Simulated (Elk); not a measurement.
# CdS (Greenockite): second-harmonic generation and kin

Wanted: χ(2) of CdS (Greenockite) below and across the gap. The cell comes from an older database entry, whose edges can differ from later determinations, mostly by under a per cent.

Calculated with Elk 11.2.3 (patched build); DFT, PBE, all-electron APW+lo, Dirac cores, scalar-relativistic bands, independent-particle optical response without local fields.

This is a report of a sequence of runs, with most program output left out.

The database entry behind the starting cell differs from later determinations by our own check (about 0.35 % long), so it need not match the best structure at ambient conditions.

### Step 1. The starting structure

Symmetry: P6_3mc, No. 186, hexagonal system. Conventional cell: a = 4.150 Å, b = 4.150 Å, c = 6.737 Å, α = 90.00°, β = 90.00°, γ = 120.00°. Cd has 4 S at 2.53 to 2.54 Å nearest. S has 4 Cd at 2.53 to 2.54 Å nearest. Farther neighbours and most contacts between anions are not listed.

Coordinates:

```cif
data_structure
_symmetry_space_group_name_H-M 'P 1'
_symmetry_Int_Tables_number 1
_cell_length_a 4.1500
_cell_length_b 4.1500
_cell_length_c 6.7370
_cell_angle_alpha 90.000
_cell_angle_beta 90.000
_cell_angle_gamma 120.000
_cell_volume 100.48
loop_
_atom_site_label
_atom_site_type_symbol
_atom_site_fract_x
_atom_site_fract_y
_atom_site_fract_z
_atom_site_occupancy
Cd1 Cd 0.66667 0.33333 0.50000 1
Cd2 Cd 0.33333 0.66667 0.00000 1
S3 S 0.66667 0.33333 0.87500 1
S4 S 0.33333 0.66667 0.37500 1
```

### Step 2. Ground state

First the ground state: is it a metal or has it a gap?

This step: DFT, PBE, all-electron APW+lo, Dirac cores, scalar-relativistic bands, ground state (Elk 11.2.3 (patched build)).

File elk.in:

```
tasks
  0
  120

xctype
  20

nempty
  14

lorbcnd
  .true.

rgkmax
  7.0

swidth
  0.0018375

maxscl
  100

epsengy
  1e-05

sppath
  './'

avec
  7.842363417191 0.000000000000 0.000000000000
  -3.921181708595 6.791685944997 0.000000000000
  0.000000000000 0.000000000000 12.731084901604

atoms
  2
  'Cd.in'
  2
  0.666666666667 0.333333333333 0.500000000000   0.000 0.000 0.000
  0.333333333333 0.666666666667 0.000000000000   0.000 0.000 0.000
  'S.in'
  2
  0.666666666667 0.333333333333 0.875000000000   0.000 0.000 0.000
  0.333333333333 0.666666666667 0.375000000000   0.000 0.000 0.000

ngridk
  9 9 5
```

The run is started by

```bash
$ OMP_NUM_THREADS=4 elk
```

The job ended after 58 s (4 threads of Arm Neoverse V2, shared host; peak memory 0.24 GiB; 3.7 min of CPU time).

This step gave:

* total energy: -11991 Ha
* Fermi energy: 3.200 eV
* DOS at the Fermi level: 3.25e-6 states/eV/cell
* gap on the k-mesh: 1.187 eV
* direct gap on the mesh: 1.187 eV

There is a gap, 1.19 eV on this mesh (points off the mesh can give less).

### Step 3. Independent particles

The spectrum is a sum over vertical transitions between filled and empty bands at the fixed density, so many empty bands are needed.

This step: DFT, PBE, all-electron APW+lo, Dirac cores, scalar-relativistic bands, independent-particle optical response without local fields (Elk 11.2.3 (patched build)).

elk.in: that of step 2 with these lines changed.

```diff
@@ -1,4 +1,7 @@
 tasks
-  0
-  120
+  121
+
+optcomp
+  1 1
+  3 3
 
@@ -17,9 +20,7 @@
 swidth
-  0.0018375
+  0.0036749
 
-maxscl
-  100
-
-epsengy
-  1e-05
+wplot
+  400 100 0
+  0.0 0.80849
```

The run is started by

```bash
$ OMP_NUM_THREADS=4 elk
```

The job ended after 4 s (4 threads; peak memory 0.05 GiB; 16 s of CPU time).

Read-outs, printed or worked out from the files:

| Quantity | Value |
| --- | --- |
| electronic dielectric constant ε∞, mean over x, y and z (by symmetry where fewer were run) | 6.353 |

The Im ε has structure finer than the step of the table below, so its rows give means over 0.5 eV, whole bins alone (the curve runs from 0 to 21.9 eV). Peaks (eV: height): E ∥ x 1.93: 2.98, 3.41: 4.15, 4.13: 7.48, 5.17: 7.31, 5.61: 7.40, 6.49: 8.26, 7.81: 7.49; E ∥ z 1.21: 2.01, 1.98: 3.83, 3.25: 3.70, 4.07: 7.24, 4.68: 10.8, 6.77: 9.26, 7.87: 8.30.

Sum at mesh points, not converged in k; values under the direct gap are tails of Lorentzian lines. The Im ε by photon energy; means over each step:

| photon energy (eV) | E ∥ x | E ∥ z |
| --- | --- | --- |
| 0.5 | 0.0680 | 0.0651 |
| 1.0 | 0.776 | 0.689 |
| 1.5 | 0.618 | 0.737 |
| 2.0 | 1.60 | 1.95 |
| 2.5 | 1.76 | 1.43 |
| 3.0 | 1.98 | 2.33 |
| 3.5 | 3.11 | 2.49 |
| 4.0 | 5.28 | 4.55 |
| 4.5 | 5.33 | 7.89 |
| 5.0 | 6.63 | 7.20 |
| 5.5 | 5.67 | 4.81 |
| 6.0 | 5.72 | 5.34 |
| 6.5 | 8.00 | 7.51 |
| 7.0 | 6.76 | 7.37 |
| 7.5 | 6.57 | 5.62 |
| 8.0 | 6.09 | 6.75 |
| 8.5 | 3.56 | 3.43 |
| 9.0 | 2.75 | 2.74 |
| 9.5 | 2.17 | 2.18 |
| 10.0 | 2.02 | 2.10 |
| 10.5 | 1.54 | 1.72 |
| 11.0 | 1.72 | 1.58 |
| 11.5 | 1.39 | 1.40 |
| 12.0 | 0.977 | 0.868 |
| 12.5 | 0.971 | 0.930 |
| 13.0 | 0.960 | 0.981 |
| 13.5 | 0.779 | 0.776 |
| 14.0 | 0.958 | 0.999 |
| 14.5 | 0.902 | 0.991 |
| 15.0 | 0.750 | 0.743 |
| 15.5 | 0.620 | 0.636 |
| 16.0 | 0.590 | 0.579 |
| 16.5 | 0.527 | 0.484 |
| 17.0 | 0.477 | 0.445 |
| 17.5 | 0.486 | 0.445 |
| 18.0 | 0.437 | 0.362 |
| 18.5 | 0.338 | 0.313 |
| 19.0 | 0.430 | 0.414 |
| 19.5 | 0.509 | 0.532 |
| 20.0 | 0.446 | 0.485 |
| 20.5 | 0.409 | 0.427 |
| 21.0 | 0.378 | 0.409 |
| 21.5 | 0.370 | 0.367 |

### Step 4. Second-harmonic generation

The second-order response, which needs sums over three bands.

This step: DFT, PBE, all-electron APW+lo, Dirac cores, scalar-relativistic bands, independent-particle second-harmonic generation (Elk 11.2.3 (patched build)).

elk.in: that of step 3 with these lines changed.

```diff
@@ -1,7 +1,8 @@
 tasks
-  121
+  125
 
 optcomp
-  1 1
-  3 3
+  1 1 3
+  3 1 1
+  3 3 3
 
@@ -20,7 +21,7 @@
 swidth
-  0.0036749
+  0.0018375
 
 wplot
-  400 100 0
-  0.0 0.80849
+  240 100 0
+  0.0 0.2205
```

The run is started by

```bash
$ OMP_NUM_THREADS=4 elk
```

It took 6.9 s on 4 threads; peak memory 0.05 GiB; 27 s of CPU time.

Read-outs, printed or worked out from the files:

| Item | Value |
| --- | --- |
| largest chi(2) component at low energy | 43.00 pm/V |
| largest chi(2) at a resonance | 710.4 pm/V |

Sum at mesh points, not converged in k. |χ(2)(−2ω;ω,ω)| against pump photon energy:

| pump photon energy (eV) | xxz (pm/V) | zxx (pm/V) | zzz (pm/V) |
| --- | --- | --- | --- |
| 0.25 | 32.5 | 27.1 | 45.1 |
| 0.50 | 50.4 | 42.6 | 57.5 |
| 0.75 | 21.5 | 7.34 | 39.7 |
| 1.00 | 56.7 | 22.9 | 71.6 |
| 1.25 | 27.5 | 81.5 | 62.1 |
| 1.50 | 37.1 | 34.5 | 71.8 |
| 1.75 | 46.0 | 60.5 | 90.8 |
| 2.00 | 64.2 | 88.7 | 143 |
| 2.25 | 47.6 | 97.8 | 305 |
| 2.50 | 54.8 | 53.4 | 195 |
| 2.75 | 69.0 | 50.5 | 235 |
| 3.00 | 86.5 | 85.3 | 349 |
| 3.25 | 160 | 110 | 290 |
| 3.50 | 92.1 | 26.9 | 267 |
| 3.75 | 149 | 191 | 202 |
| 4.00 | 260 | 218 | 462 |
| 4.25 | 146 | 44.2 | 174 |
| 4.50 | 124 | 135 | 168 |
| 4.75 | 138 | 138 | 174 |
| 5.00 | 44.3 | 65.2 | 480 |
| 5.25 | 17.7 | 134 | 66.3 |
| 5.50 | 20.3 | 30.3 | 85.0 |
| 5.75 | 46.2 | 67.3 | 10.1 |

### Step 5. Results

* electronic dielectric constant ε∞, mean over x, y and z (by symmetry where fewer were run) (independent particles): 6.35
* largest chi(2) component at low energy (second-harmonic generation, zzz): 43.0 pm/V

The largest component at low energy is 43.0 pm/V; the highest resonance of the components run reaches 710 pm/V on the program's fine grid, a height that hangs on mesh and broadening. Excitons and phonon-assisted transitions are missing, and so are local fields; PBE gaps are as a rule too small, which pulls the onset down and ε∞ up. In the base run the sum runs over mesh points 0.19 Å⁻¹ apart with no interpolation, so peaks are partly noise of the mesh; over so small a direct gap single mesh points weigh heavily, so ε∞, n and their changes from run to run can be far off. These are independent-particle sums without local fields or excitons, and a gap that is too small makes χ(2) too large. Besides steps told in other documents, this task had 3 steps that ran out of time; those not told in a step above aren't shown.

[Machine, clock and banner lines and Python warnings are left out of the logs.]

[Logs are printed without paths, hosts, clocks, repeated set-up lines and the standing remarks that a program may print on its own settings, such as how far it seeks lower states.]

[Hosts, paths, dates, database ids (printed as entryN), source tags and the programs' standing remarks are cut or masked in the printed files.]
